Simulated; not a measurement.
# V_K in KBr (Fm-3m), charge 0

One charge state (0) of a vacancy in KBr (Fm-3m), run in a cell of 54 host atoms with 1 K taken out.

Method: plane-wave PAW DFT, PBEsol; relaxation and single points of a defect supercell.

## (1) Set-up

The cell holds 53 atoms: 26 K and 27 Br. Cell: a = 13.895 Å, b = 13.895 Å, c = 13.895 Å, α = 60.0°, β = 60.0°, γ = 60.0°. It derives from KBr (space group Fm-3m). Nearest the centre at fractional (0.667, 0.667, 0.333): Br28 at 3.27 Å, Br44 at 3.27 Å, Br32 at 3.27 Å, Br34 at 3.27 Å, Br46 at 3.27 Å, Br50 at 3.27 Å, K15 at 4.63 Å, K39 at 4.63 Å.

Known beforehand: the electronic dielectric constant, 2.62, and the static one, 5.31, from a response run on this crystal (DFPT, PBEsol) at that run's own cell.

The cell's shortest repeat is 13.9 Å.

The total moment is held at 1 μB.

## (2) Geometry, PBEsol

Each atom starts 0.05 Å or so off its site in a random direction: a symmetric start keeps its symmetry, and would miss off-centre moves and Jahn–Teller distortions. Forces are taken at one point at (¼, ¼, ¼). The electron count is odd, so at least one spin is unpaired; this run locks the moment at 1 μB.

Input file q0_M1.relax/input.yaml:

```yaml
crystal:
  lattice:
    - [0.0, 9.82489774, 9.82489774]
    - [9.82489774, 0.0, 9.82489774]
    - [9.82489774, 9.82489774, 0.0]
  atoms:
    - { symbol: K, position: [0.0, 0.0, 0.0] }
    - { symbol: Br, position: [0.16666667, 0.16666667, 0.16666667] }
    - { symbol: K, position: [0.0, 0.0, 0.33333333] }
    - { symbol: Br, position: [0.16666667, 0.16666667, 0.5] }
    - { symbol: K, position: [0.0, 0.0, 0.66666667] }
    - { symbol: Br, position: [0.16666667, 0.16666667, 0.83333333] }
    - { symbol: K, position: [0.0, 0.33333333, 0.0] }
    - { symbol: Br, position: [0.16666667, 0.5, 0.16666667] }
    - { symbol: K, position: [0.0, 0.33333333, 0.33333333] }
    - { symbol: Br, position: [0.16666667, 0.5, 0.5] }
    - { symbol: K, position: [0.0, 0.33333333, 0.66666667] }
    - { symbol: Br, position: [0.16666667, 0.5, 0.83333333] }
    - { symbol: K, position: [0.0, 0.66666667, 0.0] }
    - { symbol: Br, position: [0.16666667, 0.83333333, 0.16666667] }
    - { symbol: K, position: [0.0, 0.66666667, 0.33333333] }
    - { symbol: Br, position: [0.16666667, 0.83333333, 0.5] }
    - { symbol: K, position: [0.0, 0.66666667, 0.66666667] }
    - { symbol: Br, position: [0.16666667, 0.83333333, 0.83333333] }
    - { symbol: K, position: [0.33333333, 0.0, 0.0] }
    - { symbol: Br, position: [0.5, 0.16666667, 0.16666667] }
    - { symbol: K, position: [0.33333333, 0.0, 0.33333333] }
    - { symbol: Br, position: [0.5, 0.16666667, 0.5] }
    - { symbol: K, position: [0.33333333, 0.0, 0.66666667] }
    - { symbol: Br, position: [0.5, 0.16666667, 0.83333333] }
    - { symbol: K, position: [0.33333333, 0.33333333, 0.0] }
    - { symbol: Br, position: [0.5, 0.5, 0.16666667] }
    - { symbol: K, position: [0.33333333, 0.33333333, 0.33333333] }
    - { symbol: Br, position: [0.5, 0.5, 0.5] }
    - { symbol: K, position: [0.33333333, 0.33333333, 0.66666667] }
    - { symbol: Br, position: [0.5, 0.5, 0.83333333] }
    - { symbol: K, position: [0.33333333, 0.66666667, 0.0] }
    - { symbol: Br, position: [0.5, 0.83333333, 0.16666667] }
    - { symbol: K, position: [0.33333333, 0.66666667, 0.33333333] }
    - { symbol: Br, position: [0.5, 0.83333333, 0.5] }
    - { symbol: K, position: [0.33333333, 0.66666667, 0.66666667] }
    - { symbol: Br, position: [0.5, 0.83333333, 0.83333333] }
    - { symbol: K, position: [0.66666667, 0.0, 0.0] }
    - { symbol: Br, position: [0.83333333, 0.16666667, 0.16666667] }
    - { symbol: K, position: [0.66666667, 0.0, 0.33333333] }
    - { symbol: Br, position: [0.83333333, 0.16666667, 0.5] }
    - { symbol: K, position: [0.66666667, 0.0, 0.66666667] }
    - { symbol: Br, position: [0.83333333, 0.16666667, 0.83333333] }
    - { symbol: K, position: [0.66666667, 0.33333333, 0.0] }
    - { symbol: Br, position: [0.83333333, 0.5, 0.16666667] }
    - { symbol: K, position: [0.66666667, 0.33333333, 0.33333333] }
    - { symbol: Br, position: [0.83333333, 0.5, 0.5] }
    - { symbol: K, position: [0.66666667, 0.33333333, 0.66666667] }
    - { symbol: Br, position: [0.83333333, 0.5, 0.83333333] }
    - { symbol: K, position: [0.66666667, 0.66666667, 0.0] }
    - { symbol: Br, position: [0.83333333, 0.83333333, 0.16666667] }
    - { symbol: Br, position: [0.83333333, 0.83333333, 0.5] }
    - { symbol: K, position: [0.66666667, 0.66666667, 0.66666667] }
    - { symbol: Br, position: [0.83333333, 0.83333333, 0.83333333] }
  host:
    repeats: [3, 3, 3]
    atoms:
      - { symbol: K, position: [0.0, 0.0, 0.0] }
      - { symbol: Br, position: [0.5, 0.5, 0.5] }
basis:
  ecutwfc: 420
  xc_grid: 2
hamiltonian:
  xc: pbesol
  pseudopotentials: { kind: paw, paw: { folder: soft_1 }, xc_functional: pbe }
kpoints:
  mp_grid: { grid: [1, 1, 1], shift: [0.25, 0.25, 0.25] }
magnetization:
  spin_polarized: true
  initial_magnetization: 1
  spin_locking: { lock_magnetization: hard }
scf:
  occupations: { method: fixed }
  max_iter: 80
output:
  forces: true
  charged_corrections:
    epsilon: 2.62
    static_epsilon: 5.31
    defect_position: [0.666667, 0.666667, 0.333333]
relax:
  f_tol: 0.02
  max_steps: 80
  random_displacement: { amplitude: 0.05, seed: 7895 }
checkpoint:
  write: "../q0_M1.relax.run"
  compress: false
  write_wavefunctions: true
  write_every: 100000
```

Run with:

```
$ dft run input.yaml --threads 8 --pin off --max-ram 15073MiB --backend cpu --events-out ev --progress --plain --runs-dir out
```

Numbers of over 12 decimals in the logs are rounded to 6 here.

The log of the run:

```text
[... repeated set-up lines and file paths are left out, and long positions are rounded to six places ...]
Engine: dft, aarch64-unknown-linux-gnu
Pseudopotentials: kind: paw
Pseudopotential: K, paw, valence charge 9, recommended cutoff 420 eV (normal), soft_1/K.paw
Pseudopotential: Br, paw, valence charge 7, recommended cutoff 420 eV (normal), soft_1/Br.paw
Functional definition: PBEsol
  exchange = pbesol_x
  correlation = pbesol_c
Crystal: 53 atoms, lattice volume = 1896.768 Å³
Basis set: ecut = 420 eV, 37117 PW (Γ), exchange–correlation on 192×192×192 points (8 copies of the dense FFT grid, shifted against one another)
Bands: 265, of which v1, the nominal top of the filled ones, is band 212 counted from 1 (211 counted from 0)
Symmetry: 1 space group operations
k-points: 1
Non-local potential: K, projectors of the file, l = 0: 3, l = 1: 2, l = 2: 2
Non-local potential: Br, projectors of the file, l = 0: 2, l = 1: 2, l = 2: 2
PAW form: soft (Blöchl's): semilocal exchange-correlation on the pseudo side does not see the compensation charge
PAW frozen core: K, regenerated for the run's functional, and the local potential with it (the file was generated under x = pbe(κ = 0.804, μ = 0.219515), c = pbe(β = 0.066725))
PAW frozen core: Br, regenerated for the run's functional, and the local potential with it (the file was generated under x = pbe(κ = 0.804, μ = 0.219515), c = pbe(β = 0.066725))
PAW one-centre angular grid: K, 110 points (default); XC on 64 Gauss nodes
PAW one-centre angular grid: Br, 110 points (default); XC on 64 Gauss nodes
Initial density: superposition of atomic densities (chi_scale 0.1, normalization cell, long waves kept (reshape's long-wave potential 0.20 eV rms))
Starting moments: Σ|m| = 1 μB on 53 of 53 sites
Initial wavefunctions: pseudopotential atomic-orbital guess
Functional: x = pbesol(κ = 0.804, μ = 0.123457), c = pbesol(β = 0.046)
SCF iter   1: F=—  HF=-113410.122071 eV  |F-HF|=—  |Δ(HF+E_count)|=         —  Δρ=1.90e-2 (↑1.75e-2 ↓1.90e-2)  dr2=4.64e1  dr2_m=9.09e-2  M=1.000 μB ∫|m|=1.046 μB  β_m=0.30  ethr=3.10e-3  ⟨swp⟩=7.0  Hψ=1526  notcnv=0  defer=102
preconditioner: auto → Resta (q_TF=auto, 2.125 Å⁻¹)  ε∞=2.4  [insulator: Δε(μ)=0.056 eV  Ē_g=14.122 eV  n_scr=330 (ndim 8)  ℏωp=16.4 eV  f_vac=0.007  ε∞_Penn≈2.4]
spin=Collinear: Resta preconditioning applied to the charge; magnetization (m = ρ↑ − ρ↓) channel mixes plain (no charge-response kernel on spin).
SCF iter   2: F=—  HF=-113397.437146 eV  |F-HF|=—  |Δ(HF+E_count)|=    1.27e1  Δρ=1.10e-2 (↑9.56e-3 ↓1.10e-2)  dr2=1.63e1  dr2_m=6.92e-2  M=1.000 μB ∫|m|=1.057 μB  β_m=0.48  ethr=3.10e-3  ⟨swp⟩=2.0  Hψ=902  notcnv=0  defer=100
SCF iter   3: F=—  HF=-113392.034817 eV  |F-HF|=—  |Δ(HF+E_count)|=    5.40e0  Δρ=9.41e-3 (↑3.08e-3 ↓9.41e-3)  dr2=7.35e0  dr2_m=2.89e-1  M=1.000 μB ∫|m|=1.118 μB  β_m=0.41  ethr=3.10e-3  ⟨swp⟩=2.5  Hψ=868  notcnv=0  defer=102
[...]
SCF iter   7: F=—  HF=-113391.118978 eV  |F-HF|=—  |Δ(HF+E_count)|=   1.69e-1  Δρ=7.04e-3 (↑8.16e-4 ↓7.04e-3)  dr2=3.63e0  dr2_m=1.94e-1  M=1.000 μB ∫|m|=1.107 μB  β_m=0.33  ethr=4.46e-4  ⟨swp⟩=2.5  Hψ=808  notcnv=0  defer=103
SCF iter   8: F=—  HF=-113390.905652 eV  |F-HF|=—  |Δ(HF+E_count)|=   2.13e-1  Δρ=5.12e-3 (↑5.25e-4 ↓5.12e-3)  dr2=1.82e0  dr2_m=1.07e-1  M=1.000 μB ∫|m|=1.089 μB  β_m=0.34  ethr=4.46e-4  ⟨swp⟩=1.5  Hψ=567  notcnv=0  defer=103
SCF iter   9: F=—  HF=-113390.858429 eV  |F-HF|=—  |Δ(HF+E_count)|=   4.72e-2  Δρ=4.18e-3 (↑4.99e-4 ↓4.18e-3)  dr2=1.18e0  dr2_m=7.09e-2  M=1.000 μB ∫|m|=1.077 μB  β_m=0.49  ethr=4.30e-4  ⟨swp⟩=1.0  Hψ=434  notcnv=0  defer=96
SCF iter  10: F=—  HF=-113390.859341 eV  |F-HF|=—  |Δ(HF+E_count)|=   9.12e-4  Δρ=5.39e-3 (↑4.13e-4 ↓5.39e-3)  dr2=2.03e0  dr2_m=1.24e-1  M=1.000 μB ∫|m|=1.088 μB  β_m=0.42  ethr=2.78e-4  ⟨swp⟩=2.5  Hψ=610  notcnv=0  defer=103
[...]
SCF iter  71: F=-113390.719262 eV  HF=-113390.756594 eV  |F-HF|=3.73e-2  |Δ(HF+E_count)|=   1.67e-5  Δρ=9.74e-4 (↑4.34e-6 ↓9.74e-4)  dr2=4.82e-2  dr2_m=4.11e-3  M=1.000 μB ∫|m|=1.043 μB  β_m=0.02  ethr=1.54e-8  ⟨swp⟩=1.0  Hψ=434  notcnv=0  defer=102  recentre
SCF iter  72: F=—  HF=-113390.756579 eV  |F-HF|=—  |Δ(HF+E_count)|=   1.46e-5  Δρ=3.27e-4 (↑4.19e-6 ↓3.27e-4)  dr2=5.20e-3  dr2_m=4.64e-4  M=1.000 μB ∫|m|=1.039 μB  β_m=0.00  ethr=1.54e-8  ⟨swp⟩=1.0  Hψ=434  notcnv=0  defer=102
SCF iter  73: F=—  HF=-113390.756577 eV  |F-HF|=—  |Δ(HF+E_count)|=   2.07e-6  Δρ=4.99e-5 (↑3.71e-6 ↓4.99e-5)  dr2=1.14e-4  dr2_m=1.11e-5  M=1.000 μB ∫|m|=1.039 μB  β_m=0.02  ethr=1.54e-8  ⟨swp⟩=1.0  Hψ=434  notcnv=0  defer=102
SCF iter  74: F=—  HF=-113390.756577 eV  |F-HF|=—  |Δ(HF+E_count)|=   2.17e-7  Δρ=2.89e-5 (↑2.45e-6 ↓2.89e-5)  dr2=3.55e-5  dr2_m=3.90e-6  M=1.000 μB ∫|m|=1.039 μB  β_m=0.07  ethr=1.54e-8  ⟨swp⟩=1.0  Hψ=434  notcnv=0  defer=102
SCF iter  75: F=—  HF=-113390.756577 eV  |F-HF|=—  |Δ(HF+E_count)|=   2.56e-7  Δρ=1.40e-4 (↑2.15e-6 ↓1.40e-4)  dr2=9.49e-4  dr2_m=8.56e-5  M=1.000 μB ∫|m|=1.039 μB  β_m=0.05  ethr=8.40e-9  ⟨swp⟩=1.0  Hψ=434  notcnv=0  defer=102  recentre
SCF iter  76: F=—  HF=-113390.756577 eV  |F-HF|=—  |Δ(HF+E_count)|=   2.64e-7  Δρ=5.31e-5 (↑1.72e-6 ↓5.31e-5)  dr2=1.37e-4  dr2_m=1.25e-5  M=1.000 μB ∫|m|=1.039 μB  β_m=0.52  ethr=8.40e-9  ⟨swp⟩=1.0  Hψ=434  notcnv=0  defer=102
SCF iter  77: F=—  HF=-113390.756578 eV  |F-HF|=—  |Δ(HF+E_count)|=   1.21e-6  Δρ=5.29e-5 (↑1.11e-6 ↓5.29e-5)  dr2=1.33e-4  dr2_m=1.22e-5  M=1.000 μB ∫|m|=1.039 μB  β_m=0.31  ethr=8.40e-9  ⟨swp⟩=1.0  Hψ=434  notcnv=0  defer=102
SCF iter  78: F=—  HF=-113390.756578 eV  |F-HF|=—  |Δ(HF+E_count)|=   7.47e-7  Δρ=6.22e-5 (↑5.82e-7 ↓6.22e-5)  dr2=2.06e-4  dr2_m=1.69e-5  M=1.000 μB ∫|m|=1.039 μB  β_m=0.19  ethr=8.40e-9  ⟨swp⟩=1.0  Hψ=972  notcnv=0
SCF iter  79: F=—  HF=-113390.756579 eV  |F-HF|=—  |Δ(HF+E_count)|=   1.30e-6  Δρ=2.57e-4 (↑4.95e-7 ↓2.57e-4)  dr2=3.24e-3  dr2_m=2.88e-4  M=1.000 μB ∫|m|=1.040 μB  β_m=0.12  ethr=8.40e-9  ⟨swp⟩=1.0  Hψ=972  notcnv=0  recentre
SCF iter  80: F=—  HF=-113390.756578 eV  |F-HF|=—  |Δ(HF+E_count)|=   1.31e-6  Δρ=8.83e-5 (↑6.76e-7 ↓8.83e-5)  dr2=3.66e-4  dr2_m=3.38e-5  M=1.000 μB ∫|m|=1.039 μB  β_m=0.07  ethr=8.40e-9  ⟨swp⟩=1.0  Hψ=972  notcnv=0
Error: did not converge after 80 iterations: dr2 = 3.66e-4 (threshold 1.00e-5), under the density mixer `msr1`, which `scf.mixing.algorithm: auto` chose by the deck's other keys (a typed `msr1` with `scf.mixing.negative_modes: turned` turns such directions [...]
```

Run time: 2.1 min. Hardware: 8 threads of Arm Neoverse V2, shared host; peak memory 4.5 GiB.

Residual by cycle:

cycle, log10 residual and a bar from the least value:
```
        1        1.7 ##############################
        8        0.3 #######################
       15       -0.3 ####################
       23       -1.1 ################
       30       -1.7 ############
       37       -0.6 ##################
       44       -2.5 ########
       51       -2.0 ###########
       58       -3.6 ##
       66       -4.1 
       73       -3.9 #
       80       -3.4 ###
```

No converged result was reached; the numbers in the log don't describe the system.

After 80 cycles the residual stands at 3.7e-4, against 0.020 at cycle 41 and a least value of 3.6e-5. The cap of 80 cycles in the input ended the loop.

The program's message: “Error: did not converge after 80 iterations: dr2 = 3.66e-4 (threshold 1.00e-5), under the density mixer `msr1`, which `scf.mixing.algorithm: auto` chose by the deck's other keys (a typed `msr1` with ` …”

## (3) Relaxation

Each atom starts 0.05 Å or so off its site in a random direction: a symmetric start keeps its symmetry, and would miss off-centre moves and Jahn–Teller distortions. Forces are taken at one point at (¼, ¼, ¼). The electron count is odd, so at least one spin is unpaired; this run locks the moment at 1 μB.

Run again with a Fermi–Dirac width of 0.01 eV in place of fixed occupations.

q0_M1.relax_smeared/input.yaml, as its differences from q0_M1.relax/input.yaml of step 2:

```diff
@@ -77,3 +77,3 @@
 scf:
-  occupations: { method: fixed }
+  occupations: { method: fermi_dirac, width: 0.01 }
   max_iter: 80
@@ -90,3 +90,3 @@
 checkpoint:
-  write: "../q0_M1.relax.run"
+  write: "../q0_M1.relax_smeared.run"
   compress: false
```

The log of the run:

```text
[...]
Crystal: 53 atoms, lattice volume = 1896.768 Å³
Basis set: ecut = 420 eV, 37117 PW (Γ), exchange–correlation on 192×192×192 points (8 copies of the dense FFT grid, shifted against one another)
Bands: 265, of which v1, the nominal top of the filled ones, is band 212 counted from 1 (211 counted from 0)
Symmetry: 1 space group operations
k-points: 1
[...]
Starting moments: Σ|m| = 1 μB on 53 of 53 sites
[...]
SCF iter   1: F=—  HF=-113410.128033 eV  |F-HF|=—  |Δ(HF+E_count)|=         —  Δρ=1.90e-2 (↑1.75e-2 ↓1.90e-2)  dr2=4.64e1  dr2_m=8.27e-2  M=1.000 μB ∫|m|=1.045 μB  β_m=0.30  ethr=3.10e-3  ⟨swp⟩=8.0  Hψ=2362  notcnv=0  defer=40
[...]
SCF iter  23: F=-113390.770705 eV  HF=-113390.770706 eV  |F-HF|=2.11e-7  |Δ(HF+E_count)|=   2.15e-7  Δρ=2.42e-6 (↑5.44e-7 ↓2.42e-6)  dr2=4.15e-7  dr2_m=2.50e-8  M=1.000 μB ∫|m|=1.030 μB  ethr=4.37e-10  ⟨swp⟩=2.0  Hψ=869  notcnv=0
SCF 1 converged in 23 iterations: F = -113390.770705 eV  dr2 = 4.15e-7
[...]
relax step   1: F+E_penalty+E_count = -113390.77070539 eV  Δ(F+E_penalty+E_count) = +0.000e0 eV  max|allowed force component| = 1.480e-1 eV/Å  Δτ_max = 0.0000 Å  (23 SCF iters, dr2 threshold 1.00e-5 eV, accepted)
[... the SCF cycles and remarks between the steps are left out from here to the last step ...]
relax step   2: F+E_penalty+E_count = -113390.89899859 eV  Δ(F+E_penalty+E_count) = -1.283e-1 eV  max|allowed force component| = 8.962e-2 eV/Å  Δτ_max = 0.0888 Å  (16 SCF iters, dr2 threshold 1.37e-6 eV, accepted)
relax step   3: F+E_penalty+E_count = -113390.94200100 eV  Δ(F+E_penalty+E_count) = -4.300e-2 eV  max|allowed force component| = 1.080e-2 eV/Å  Δτ_max = 0.0859 Å  (14 SCF iters, dr2 threshold 5.02e-7 eV, accepted)
iter 1 solved again at ethr=1.02e-10 eV; its pass at ethr=3.10e-3 eV (dr2=4.33e-7 eV) is discarded
[...]
SCF iter   5: F=-113390.942001 eV  HF=-113390.942001 eV  |F-HF|=2.01e-8  |Δ(HF+E_count)|=   8.09e-9  Δρ=6.95e-7 (↑2.90e-7 ↓6.95e-7)  dr2=4.00e-8  dr2_m=1.68e-9  M=1.000 μB ∫|m|=1.032 μB  ethr=2.36e-11  ⟨swp⟩=2.0  Hψ=1145  notcnv=0
SCF 4 converged in 5 iterations: F = -113390.942001 eV  dr2 = 4.00e-8
relax step   4: F+E_penalty+E_count = -113390.94200120 eV  Δ(F+E_penalty+E_count) = -1.956e-7 eV  max|allowed force component| = 1.076e-2 eV/Å  Δτ_max = 0.0000 Å  (5 SCF iters, accepted)
NSCF: frozen V_eff on 1 k-points
the band table was solved once a step of the walk had ended and its energy, with any forces and stress, was formed, with the checks that follow a solve (2536 applications of the Hamiltonian). They found nothing against the state; [...]
SCF converged after 5 iterations
Magnetization: 1.0000 μB (212.0000 up, 211.0000 down)
Absolute magnetization: 1.0250 μB (∫|ρ↑−ρ↓|, with the PAW one-centre terms)
[...]
Per-site moments (μB) at R_I (Å): [(0.000873478, 1.309460), (0.024446, 1.350824), (1.1125773109533675e-5, 1.347644), [... 50 left out ...]
Free energy (F): -113390.942001 eV
[...]
Internal energy: -113390.926473 eV  (E = F + TS)
E sigma→0 (E₀):  -113390.934237 eV
Entropy (-TS):   -0.015528 eV (-0.293 meV/atom)
Fermi energy:    0.985936 (↑ 3.242363, ↓ 0.985936) eV
[...]
--- Forces (eV/Å), atoms counted from 1 ---
  atom   1  K      0.00113723     0.00110632    -0.00325501
  atom   2  Br    -0.00147497    -0.00062116     0.00196204
  [... 10 atoms left out ...]
  atom  13  K      0.00241303     0.00015331    -0.00286525
  [... 1 atom left out ...]
  atom  15  K     -0.00312020    -0.00245894    -0.00460852
  [... 12 atoms left out ...]
  atom  28  Br     0.00369924     0.00395243    -0.00647835
  [... 3 atoms left out ...]
  atom  32  Br     0.00314236    -0.01075948     0.00035241
  [... 1 atom left out ...]
  atom  34  Br     0.00771435    -0.00250807    -0.00667618
  [... 9 atoms left out ...]
  atom  44  Br    -0.00603675     0.00299754     0.00107062
  [... 1 atom left out ...]
  atom  46  Br    -0.00408066     0.00765516    -0.00176438
  atom  47  K      0.00171138    -0.00413937     0.00336668
  [... 2 atoms left out ...]
  atom  50  Br     0.00085939    -0.00010850     0.00796983
  [... 1 atom left out ...]
  atom  52  K     -0.00272758    -0.00114117     0.00076878
  [... 1 atom left out ...]
  max |Σ_I F_I| component: 3.94e-5 eV/Å
--- Band table (eV) ---
[...]
--- Relaxed structure (4 steps of the walk, 4 accepted, 0 SCFs on fresh bases) ---
  F+E_penalty+E_count = -113390.94200120 eV   max|allowed force component| = 1.076e-2 eV/Å
  atoms:
    - { symbol: K, position: [0.001415, 0.001475, -0.001379] }
    - { symbol: Br, position: [0.166234, 0.166851, 0.167534] }
    [... 10 atoms left out ...]
    - { symbol: K, position: [-0.004209, 0.666667, 0.003861] }
    [... 1 atom left out ...]
    - { symbol: K, position: [-0.003568, 0.667133, 0.333565] }
    [... 12 atoms left out ...]
    - { symbol: Br, position: [0.492849, 0.493192, 0.506577] }
    [... 3 atoms left out ...]
    - { symbol: Br, position: [0.493538, 0.839567, 0.160238] }
    [... 1 atom left out ...]
    - { symbol: Br, position: [0.493339, 0.840284, 0.506789] }
    [... 9 atoms left out ...]
    - { symbol: Br, position: [0.839485, 0.493245, 0.159784] }
    [... 1 atom left out ...]
    - { symbol: Br, position: [0.839582, 0.493912, 0.506908] }
    - { symbol: K, position: [0.666384, 0.337212, 0.662974] }
    [... 2 atoms left out ...]
    - { symbol: Br, position: [0.839774, 0.840013, 0.160278] }
    [... 1 atom left out ...]
    - { symbol: K, position: [0.666242, 0.667012, 0.663647] }
    [... 1 atom left out ...]
```

Wall time 2.2 min (8 threads); peak memory 5 GiB; 17 min of CPU time.

Step by step:

| step | energy less that of the first step (eV) | largest force component (eV/Å) |
| --- | --- | --- |
| 1 | 0.0000 | 0.1480 |
| 2 | -0.1283 | 0.0896 |
| 3 | -0.1713 | 0.0108 |
| 4 | -0.1713 | 0.0108 |

The atoms that moved most (Å, from the sites as typed, ahead of the random displacement, the mean shift of all atoms taken out):

| atom | dx | dy | dz | length |
| --- | --- | --- | --- | --- |
| Br44 | -0.136 | -0.005 | -0.003 | 0.136 |
| Br28 | -0.004 | -0.003 | -0.135 | 0.135 |
| Br34 | 0.133 | 0.003 | 0.005 | 0.133 |
| Br46 | 0.006 | 0.131 | 0.004 | 0.132 |
| Br50 | 0.001 | 0.003 | 0.131 | 0.132 |
| Br32 | -0.004 | -0.124 | 0.000 | 0.125 |
| K9 | 0.039 | -0.039 | 0.001 | 0.055 |
| K47 | 0.000 | -0.037 | 0.038 | 0.053 |

The largest force component ends at 0.0108 eV/Å, within the tolerance of 0.02 eV/Å. The energy fell by 0.17 eV, counted from the randomly displaced start.

The atoms nearest to the centre after the run:

| atom | distance (Å) |
| --- | --- |
| Br32 | 3.402 |
| Br50 | 3.404 |
| Br46 | 3.404 |
| Br44 | 3.409 |
| Br34 | 3.410 |
| Br28 | 3.412 |
| K9 | 4.573 |
| K13 | 4.575 |
| K47 | 4.579 |
| K37 | 4.580 |
| K35 | 4.583 |
| K21 | 4.583 |
| K15 | 4.587 |
| K52 | 4.589 |
| K39 | 4.589 |
| K45 | 4.590 |

[end of part 1 of 2]

[Logs are printed without paths, hosts, clocks, repeated set-up lines and the standing remarks that a program may print on its own settings, such as how far it seeks lower states.]

[Hosts, paths, dates, database ids (printed as entryN), source tags and the programs' standing remarks are cut or masked in the printed files.]

[A defect's name tells the site on which it was built; relaxed atoms can leave that site.]

[For some hosts the program warned that the k-mesh of the response run may be too coarse for force constants and the static dielectric constant; such warnings are not shown here.]
